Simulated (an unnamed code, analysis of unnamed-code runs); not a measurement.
## H adatom (on top) on monolayer As2S3

Question: how strongly does the H adatom (on top) bind to monolayer As2S3, in which spin state, and does it put states into the gap? Model: a cell of 30 host atoms with 1 H put in, with vacuum above and below.

Program: the unnamed code. Level of theory: plane-wave PAW DFT, PBEsol; supercells relaxed in a periodic cell with vacuum, the primitive cell and the final single points with the Coulomb interaction cut along the normal. Results are calculated unless marked as measured.

## (1) Starting point

The cell holds 31 atoms: 12 As, 18 S and 1 H. Its edges and angles: a = 12.473 Å, b = 11.368 Å, c = 37.000 Å, α = 90.0°, β = 90.0°, γ = 90.0°. It derives from As2S3 (As2S3 monolayer (from P2_1/c)), repeated 3×1×1. Vacuum lies along c. Nearest the centre at fractional (0.618, 0.363, 0.571): H31 at 0.00 Å, S16 at 1.30 Å, As12 at 2.93 Å, As24 at 3.47 Å, As22 at 3.67 Å, S29 at 3.92 Å, S19 at 4.09 Å, S20 at 4.34 Å.

Coordinates:

```xyz
31
Lattice="12.4727 0.0755 0.0000 -0.0652 11.3674 0.0000 0.0000 0.0000 37.0000" Properties=species:S:1:pos:R:3
As   -0.0200   -0.0010   17.8492
As    2.0262    5.6953   19.1508
As    2.0086    8.8835   19.1530
As   -0.0375    3.1872   17.8470
S     1.4136    9.7674   17.1670
S     3.5250    4.0963   19.8330
S     3.4885   10.5002   19.8351
S     1.4423    4.8039   17.1649
S     1.3025    1.6012   18.8438
S     3.3487    7.2974   18.1562
As    4.1376    0.0242   17.8492
As    6.1838    5.7205   19.1508
As    6.1662    8.9087   19.1530
As    4.1200    3.2124   17.8470
S     5.5712    9.7925   17.1670
S     7.6826    4.1214   19.8330
S     7.6461   10.5254   19.8351
S     5.5999    4.8291   17.1649
S     5.4601    1.6263   18.8438
S     7.5063    7.3226   18.1562
As    8.2952    0.0494   17.8492
As   10.3414    5.7456   19.1508
As   10.3238    8.9338   19.1530
As    8.2776    3.2375   17.8470
S     9.7288    9.8177   17.1670
S    11.8402    4.1466   19.8330
S    11.8037   10.5505   19.8351
S     9.7575    4.8543   17.1649
S     9.6177    1.6515   18.8438
S    11.6639    7.3478   18.1562
H     7.6871    4.1751   21.1328
```

The cell's shortest repeat is 11.4 Å.

## (2) The perfect sheet

One layer is cut from the bulk crystal and relaxed, atoms and in-plane cell, with the Coulomb interaction cut along the normal so that the layer doesn't feel its images.

Contents of cell/input.yaml:

```yaml
crystal:
  lattice:
    - [4.256, 0.0, 0.0]
    - [-0.136185, 11.474192, 0.0]
    - [0.0, 0.0, 26.820043]
  atoms:
    - { symbol: As, position: [0.0, 0.0, 0.4791856] }
    - { symbol: As, position: [0.5, 0.5, 0.5208144] }
    - { symbol: As, position: [0.50202, 0.77792, 0.5254315] }
    - { symbol: As, position: [0.00202, 0.27792, 0.4745685] }
    - { symbol: S, position: [0.35463, 0.86318, 0.4540362] }
    - { symbol: S, position: [0.85463, 0.36318, 0.5459638] }
    - { symbol: S, position: [0.85264, 0.91731, 0.5525734] }
    - { symbol: S, position: [0.35264, 0.41731, 0.4474266] }
    - { symbol: S, position: [0.30378, 0.14235, 0.5155474] }
    - { symbol: S, position: [0.80378, 0.64235, 0.4844526] }
  periodic: [true, true, false]
basis:
  ecutwfc: 420
  xc_grid: 2
hamiltonian:
  xc: pbesol
kpoints:
  mp_grid: { grid: [8, 3, 1] }
scf:
  occupations: { method: fermi_dirac, width: 0.02 }
  max_iter: 100
relax:
  f_tol: 0.005
  max_steps: 60
  cell: {}
output:
  forces: true
checkpoint:
  write: "../cell.run"
  compress: false
  write_wavefunctions: false
  write_every: 100000
```

Command:

```console
$ dft run input.yaml --threads 4 --pin off --max-ram 15073MiB --backend cpu --events-out ev --progress --plain --runs-dir out
```

Numbers of over 12 decimals in the logs are rounded to 6 here.

The program printed:

```text
[... repeated set-up lines and file paths are left out, and long positions are rounded to six places ...]
Warning: crystal.periodic: the lattice vector that does not repeat stood 0.000° off the slab's normal, 26.820 Å along it as the deck builds it. [...]
crystal.periodic: the lattice vector that does not repeat stood 0.000° off the slab's normal, 26.820 Å along it as the deck builds it. [...]
Engine: dft, aarch64-unknown-linux-gnu
Pseudopotentials: kind: paw
Pseudopotential: As, paw, valence charge 15, recommended cutoff 420 eV (normal), As.paw
Pseudopotential: S, paw, valence charge 6, recommended cutoff 420 eV (normal), S.paw
Functional definition: PBEsol
  exchange = pbesol_x
  correlation = pbesol_c
Crystal: 10 atoms, lattice volume = 1437.682 Å³
Basis set: ecut = 420 eV, 28029 PW (Γ), exchange–correlation on 60×160×400 points (8 copies of the dense FFT grid, shifted against one another)
Bands: 58, of which v1, the nominal top of the filled ones, is band 48 counted from 1 (47 counted from 0)
Symmetry: 2 space group operations
Space group: Pc (ITA 7), of the structure as read, at distance tolerance 1.1e-4 Å
k-points: 13 of 24 (time reversal used)
Non-local potential: As, projectors of the file, l = 0: 2, l = 1: 2, l = 2: 3, l = 3: 1
Non-local potential: S, projectors of the file, l = 0: 2, l = 1: 2, l = 2: 2
PAW form: soft (Blöchl's): semilocal exchange-correlation on the pseudo side does not see the compensation charge
PAW frozen core: As, regenerated for the run's functional, and the local potential with it (the file was generated under x = pbe(κ = 0.804, μ = 0.219515), c = pbe(β = 0.066725))
PAW frozen core: S, regenerated for the run's functional, and the local potential with it (the file was generated under x = pbe(κ = 0.804, μ = 0.219515), c = pbe(β = 0.066725))
PAW one-centre angular grid: As, 590 points (default); XC on 64 Gauss nodes
PAW one-centre angular grid: S, 110 points (default); XC on 64 Gauss nodes
Initial density: superposition of atomic densities (neutral atoms: chi_scale 0, normalization atom), corrected by the library's trained network
Initial wavefunctions: pseudopotential atomic-orbital guess
Functional: x = pbesol(κ = 0.804, μ = 0.123457), c = pbesol(β = 0.046)
SCF iter   1: F=—  HF=-24562.451683 eV  |F-HF|=—  |Δ(HF+E_count)|=         —  Δρ=1.88e-3  dr2=1.02e-1  ethr=1.77e-3  ⟨swp⟩=9.8  Hψ=3553  notcnv=0  defer=1
preconditioner: auto → Resta (q_TF=auto, 1.738 Å⁻¹)  ε∞=1.7  [insulator: Δε(μ)=2.032 eV  Ē_g=9.019 eV  σ=0.020 eV  W_gap=1.00  n_scr=128 (ndim 8)  ℏωp=7.3 eV  f_vac=0.800  D(μ)=0.00/eV (n_scr^D=0)  ε∞_Penn≈1.7  vacuum switching on, ρ_ref=5.9e-3 e/Å³]
[...]
basis re-selected at this cell: Δ(F+E_penalty+E_count) = +5.467e-4 eV, ΔP = -0.000 N/m vs the last step (what re-selecting the basis moved, of the pressure what is left beyond the Pulay correction that the steps carried, after the strain that the cell walked [...]
SCF converged after 6 iterations
Free energy (F): -24562.475137 eV
Harris-Foulkes:  -24562.475137 eV  (|F-HF|=2.04e-10)
Internal energy: -24562.475137 eV  (E = F + TS)
E sigma→0 (E₀):  -24562.475137 eV
Fermi energy:    -4.796337 eV
--- Per-component energies (eV) ---
  E_band       = -2290.524786
  E_kinetic    = 1042.063272
  E_local      = -119039.120512  (includes V_loc(G=0)·N_el)
  E_nonlocal   = -2496.852816
  E_hartree    = 59070.383441
  E_xc         = -886.053070
  E_vxc        = -833.338874  (∫ρ·V_xc dr)
  E_paw        = -10675.812492  (= ΣΔE_a)
  E_vpaw       = 895.957658  (= ΣTr[D̂ρ^β])
  E_aug_tail   = 0.000038  (compensation charges beyond the density's cutoff)
  E_ewald      = 48418.679591
  E_core_change = 4.237411  (= ΣΔE_core)
  E_smearing   = -0.000000  (= −TS)
  E_closure    = 0.000000  (closes the sum)
  Σ components = -24562.475137   (vs F -24562.475137, Δ=0.00e0)
--- Forces (eV/Å), atoms counted from 1 ---
  atom   1  As     0.00096020    -0.00109161    -0.00284918
  atom   2  As     0.00096020    -0.00109161     0.00284918
  atom   3  As     0.00059449     0.00209439    -0.00048855
  atom   4  As     0.00059449     0.00209439     0.00048855
  atom   5  S     -0.00154260     0.00138467     0.00066199
  atom   6  S     -0.00154260     0.00138467    -0.00066199
  atom   7  S     -0.00196860    -0.00160590     0.00078690
  atom   8  S     -0.00196860    -0.00160590    -0.00078690
  atom   9  S      0.00195679    -0.00078070     0.00002373
  atom  10  S      0.00195679    -0.00078070    -0.00002373
  max |Σ_I F_I| component: 1.69e-6 eV/Å
--- 2D stress c σ (N/m, compression-positive) ---
       -0.000919      -0.005589       0.000000
       -0.005589       0.000817       0.000000
        0.000000       0.000000      -0.000000
  P = ½ c Tr σ = -0.0001 N/m
--- Relaxed structure (6 steps of the walk, 6 accepted, 1 SCFs on fresh bases) ---
  F+E_penalty+E_count = -24562.47513691 eV   max|allowed force component| = 2.849e-3 eV/Å   (the final SCF, on the basis selected at the relaxed cell)
  cell:  # Å, volume = 1391.4096 Å³
    - [4.157571, 0.025163, 0]
    - [-0.065195, 11.367401, 0]
    - [0, 0, 29.440083]
  atoms:
    - { symbol: As, position: [-0.004801, -7.51901851494055e-5, 0.433396] }
    - { symbol: As, position: [0.495199, 0.499925, 0.477608] }
    - { symbol: As, position: [0.495366, 0.780392, 0.477681] }
    - { symbol: As, position: [-0.004634, 0.280392, 0.433323] }
    - { symbol: S, position: [0.353479, 0.858463, 0.410224] }
    - { symbol: S, position: [0.853479, 0.358463, 0.500781] }
    - { symbol: S, position: [0.853535, 0.921823, 0.500852] }
    - { symbol: S, position: [0.353535, 0.421823, 0.410153] }
    - { symbol: S, position: [0.315492, 0.140157, 0.467180] }
    - { symbol: S, position: [0.815492, 0.640157, 0.443824] }
```

Run time: 2.7 min. Hardware: 4 threads of Arm Neoverse V1, shared host; peak memory 2.4 GiB.

The in-plane vectors went from 4.256 and 11.475 Å, as in the bulk, to 4.158 and 11.368 Å; the layer is 2.67 Å thick between its outer atoms.

## (3) Does the sheet stay flat and symmetric?

The defect-free supercell is relaxed from atoms displaced by 0.08 Å at random. A buckling or a charge-density wave of the sheet itself would otherwise be counted to the defect.

Contents of pristine.relax/input.yaml:

```yaml
crystal:
  lattice:
    - [12.4727143382, 0.0754895335, 0.0]
    - [-0.0651954262, 11.3674005137, 0.0]
    - [0.0, 0.0, 15.0]
  atoms:
    - { symbol: As, position: [-0.0016003916, -7.51902e-05, 0.4566126364] }
    - { symbol: As, position: [0.1650662751, 0.4999248098, 0.5433873636] }
    - { symbol: As, position: [0.1651218918, 0.7803923834, 0.5435301028] }
    - { symbol: As, position: [-0.0015447749, 0.2803923834, 0.4564698972] }
[... 20 atom lines left out ...]
    - { symbol: S, position: [0.7844929505, 0.8584628652, 0.4111332171] }
    - { symbol: S, position: [0.9511596171, 0.3584628652, 0.5888667829] }
    - { symbol: S, position: [0.9511782152, 0.9218233735, 0.5890061003] }
    - { symbol: S, position: [0.7845115485, 0.4218233735, 0.4109938997] }
    - { symbol: S, position: [0.7718306675, 0.1401565681, 0.5229197723] }
    - { symbol: S, position: [0.9384973341, 0.6401565681, 0.4770802277] }
basis:
  ecutwfc: 420
  xc_grid: 2
hamiltonian:
  xc: pbesol
kpoints:
  mp_grid: { grid: [1, 1, 1] }
scf:
  occupations: { method: fermi_dirac, width: 0.01 }
  max_iter: 100
output:
  forces: true
relax:
  f_tol: 0.015
  max_steps: 100
  random_displacement: { amplitude: 0.08, seed: 1701 }
```

The program printed:

```text
[...]
Crystal: 30 atoms, lattice volume = 2126.809 Å³
Basis set: ecut = 420 eV, 41551 PW (Γ), exchange–correlation on 180×160×216 points (8 copies of the dense FFT grid, shifted against one another)
Bands: 174, of which v1, the nominal top of the filled ones, is band 144 counted from 1 (143 counted from 0)
Symmetry: 1 space group operations
k-points: 1
[...]
SCF iter   1: F=—  HF=-73686.794164 eV  |F-HF|=—  |Δ(HF+E_count)|=         —  Δρ=2.73e-3  dr2=3.08e-1  ethr=1.77e-3  ⟨swp⟩=7.0  Hψ=697  notcnv=0
[...]
SCF iter   8: F=-73686.753036 eV  HF=-73686.753034 eV  |F-HF|=1.19e-6  |Δ(HF+E_count)|=   2.08e-6  Δρ=4.30e-6  dr2=6.01e-7  ethr=1.95e-9  ⟨swp⟩=4.0  Hψ=496  notcnv=0
SCF 1 converged in 8 iterations: F = -73686.753036 eV  dr2 = 6.01e-7
[...]
- { symbol: S, position: [0.283004, 0.923196, 0.588398] }
    - { symbol: S, position: [0.117726, 0.422953, 0.412343] }
    - { symbol: S, position: [0.103090, 0.138186, 0.521873] }
    - { symbol: S, position: [0.270272, 0.638104, 0.478602] }
    - { symbol: As, position: [0.332222, -0.002197, 0.455367] }
    - { symbol: As, position: [0.499299, 0.497156, 0.545515] }
    - { symbol: As, position: [0.498927, 0.779937, 0.545071] }
    - { symbol: As, position: [0.332439, 0.279382, 0.456038] }
    - { symbol: S, position: [0.449141, 0.853619, 0.411885] }
    - { symbol: S, position: [0.617808, 0.353616, 0.587492] }
[...]
- { symbol: As, position: [0.665884, -0.002794, 0.453488] }
    - { symbol: As, position: [0.832567, 0.497470, 0.544165] }
    - { symbol: As, position: [0.832526, 0.779505, 0.543350] }
    - { symbol: As, position: [0.665818, 0.279782, 0.453972] }
[...]
- { symbol: S, position: [0.950084, 0.922869, 0.586854] }
    - { symbol: S, position: [0.784043, 0.423008, 0.410981] }
    - { symbol: S, position: [0.770011, 0.138304, 0.520558] }
    - { symbol: S, position: [0.937069, 0.638246, 0.476856] }
[key lines of the parts left out:]
SCF converged after 3 iterations
Free energy (F): -73687.437113 eV
Fermi energy:    -1.145643 eV
```

It took 33 s on 4 threads; peak memory 1.6 GiB; 2.1 min of CPU time.

At the zone centre alone the symmetric supercell lies within 1 meV an atom of the primitive cell's dense mesh.

It ends 0.024 eV below the symmetric cell, so the symmetric sheet is kept as the host.

## (4) Band edges against the vacuum level

With the interaction cut along the normal, the potential far from the sheet is the zero of energy, so band edges and defect states of different cells share one scale, as long as a cell has no dipole along the normal.

Contents of host/input.yaml:

```yaml
crystal:
  lattice:
    - [4.1575714461, 0.0251631778, 0.0]
    - [-0.0651954262, 11.3674005137, 0.0]
    - [0.0, 0.0, 37.0]
  atoms:
    - { symbol: As, position: [-0.0048011747, -7.51902e-05, 0.4824105283] }
    - { symbol: As, position: [0.4951988253, 0.4999248098, 0.5175894717] }
    - { symbol: As, position: [0.4953656754, 0.7803923834, 0.517647339] }
    - { symbol: As, position: [-0.0046343246, 0.2803923834, 0.482352661] }
    - { symbol: S, position: [0.3534788514, 0.8584628652, 0.4639729259] }
    - { symbol: S, position: [0.8534788514, 0.3584628652, 0.5360270741] }
    - { symbol: S, position: [0.8535346456, 0.9218233735, 0.5360835542] }
    - { symbol: S, position: [0.3535346456, 0.4218233735, 0.4639164458] }
    - { symbol: S, position: [0.3154920024, 0.1401565681, 0.5092917996] }
    - { symbol: S, position: [0.8154920024, 0.6401565681, 0.4907082004] }
  periodic: [true, true, false]
basis:
  ecutwfc: 420
  xc_grid: 2
hamiltonian:
  xc: pbesol
kpoints:
  mp_grid: { grid: [3, 1, 1] }
  band_path: { path: [VBM, CBM], npoints: 1 }
scf:
  occupations: { method: fixed }
  max_iter: 100
output:
  forces: true
  eigenvalues: true
  write_potential: true
  volumetric_format: npy
```

The program printed:

```text
[...]
Crystal: 10 atoms, lattice volume = 1748.710 Å³
Basis set: ecut = 420 eV, 34055 PW (Γ), exchange–correlation on 60×160×500 points (8 copies of the dense FFT grid, shifted against one another)
Bands: 58, of which v1, the nominal top of the filled ones, is band 48 counted from 1 (47 counted from 0)
Symmetry: 2 space group operations
[...]
k-points: 2 of 3 (time reversal used)
[...]
SCF iter   1: F=—  HF=-24562.486372 eV  |F-HF|=—  |Δ(HF+E_count)|=         —  Δρ=1.71e-3  dr2=9.56e-2  ethr=1.77e-3  ⟨swp⟩=7.0  Hψ=452  notcnv=0  defer=16
[...]
SCF iter   8: F=-24562.470940 eV  HF=-24562.470940 eV  |F-HF|=4.76e-8  |Δ(HF+E_count)|=   1.66e-8  Δρ=7.54e-7  dr2=1.89e-8  ethr=1.04e-10  ⟨swp⟩=11.5  Hψ=813  notcnv=0
SCF 1 converged in 8 iterations: F = -24562.470940 eV  dr2 = 1.89e-8
[...]
NSCF: frozen V_eff on 20 k-points
[...]
WARN: The output density's exchange-correlation potential varies sharply where the density is thin. Do not read a vacuum level from v_tot or v_xc, or from such a field of the output density. [...]
SCF converged after 8 iterations
Free energy (F): -24562.470940 eV
[...]
Internal energy: -24562.470940 eV  (E = F + TS)
E sigma→0 (E₀):  -24562.470940 eV
Fermi energy:    -5.884444 eV
[...]
--- Forces (eV/Å), atoms counted from 1 ---
  atom   1  As     0.10188815    -0.02494854     0.02286711
  atom   2  As     0.10188815    -0.02494854    -0.02286711
  atom   3  As     0.10102928     0.02701677    -0.02621480
  atom   4  As     0.10102928     0.02701677     0.02621480
  atom   5  S     -0.02160116    -0.03586921     0.00748554
  atom   6  S     -0.02160116    -0.03586921    -0.00748554
  atom   7  S     -0.02236990     0.03550629    -0.00601304
  atom   8  S     -0.02236990     0.03550629     0.00601304
  atom   9  S     -0.15895287    -0.00170278    -0.00825645
  atom  10  S     -0.15895287    -0.00170278     0.00825645
  max |Σ_I F_I| component: 1.30e-5 eV/Å
--- Band table (eV) ---
[...]
```

The job ended after 3.5 min (4 threads; peak memory 3.2 GiB).

In the SCF lines HF is the Harris–Foulkes energy and dr2 the Hartree energy of the density residual, in eV; the loop may stop once dr2 is under the threshold and the program's other checks hold. Hψ counts applications of the Hamiltonian.

The band edges were searched for over the zone, on the density of this mesh. The valence top lies 5.78 eV and the conduction bottom 3.82 eV below the vacuum level: a gap of 1.96 eV.

(Part 1 of 3 ends here.)

[Logs are printed without paths, hosts, clocks, repeated set-up lines and the standing remarks that a program may print on its own settings, such as how far it seeks lower states.]

[Hosts, paths, dates, database ids (printed as entryN), source tags and the programs' standing remarks are cut or masked in the printed files.]

[Maps of the electrostatic potential energy from the unnamed code leave out the sawtooth potential of an applied field or a dipole correction, so their vacuum need not be flat.]
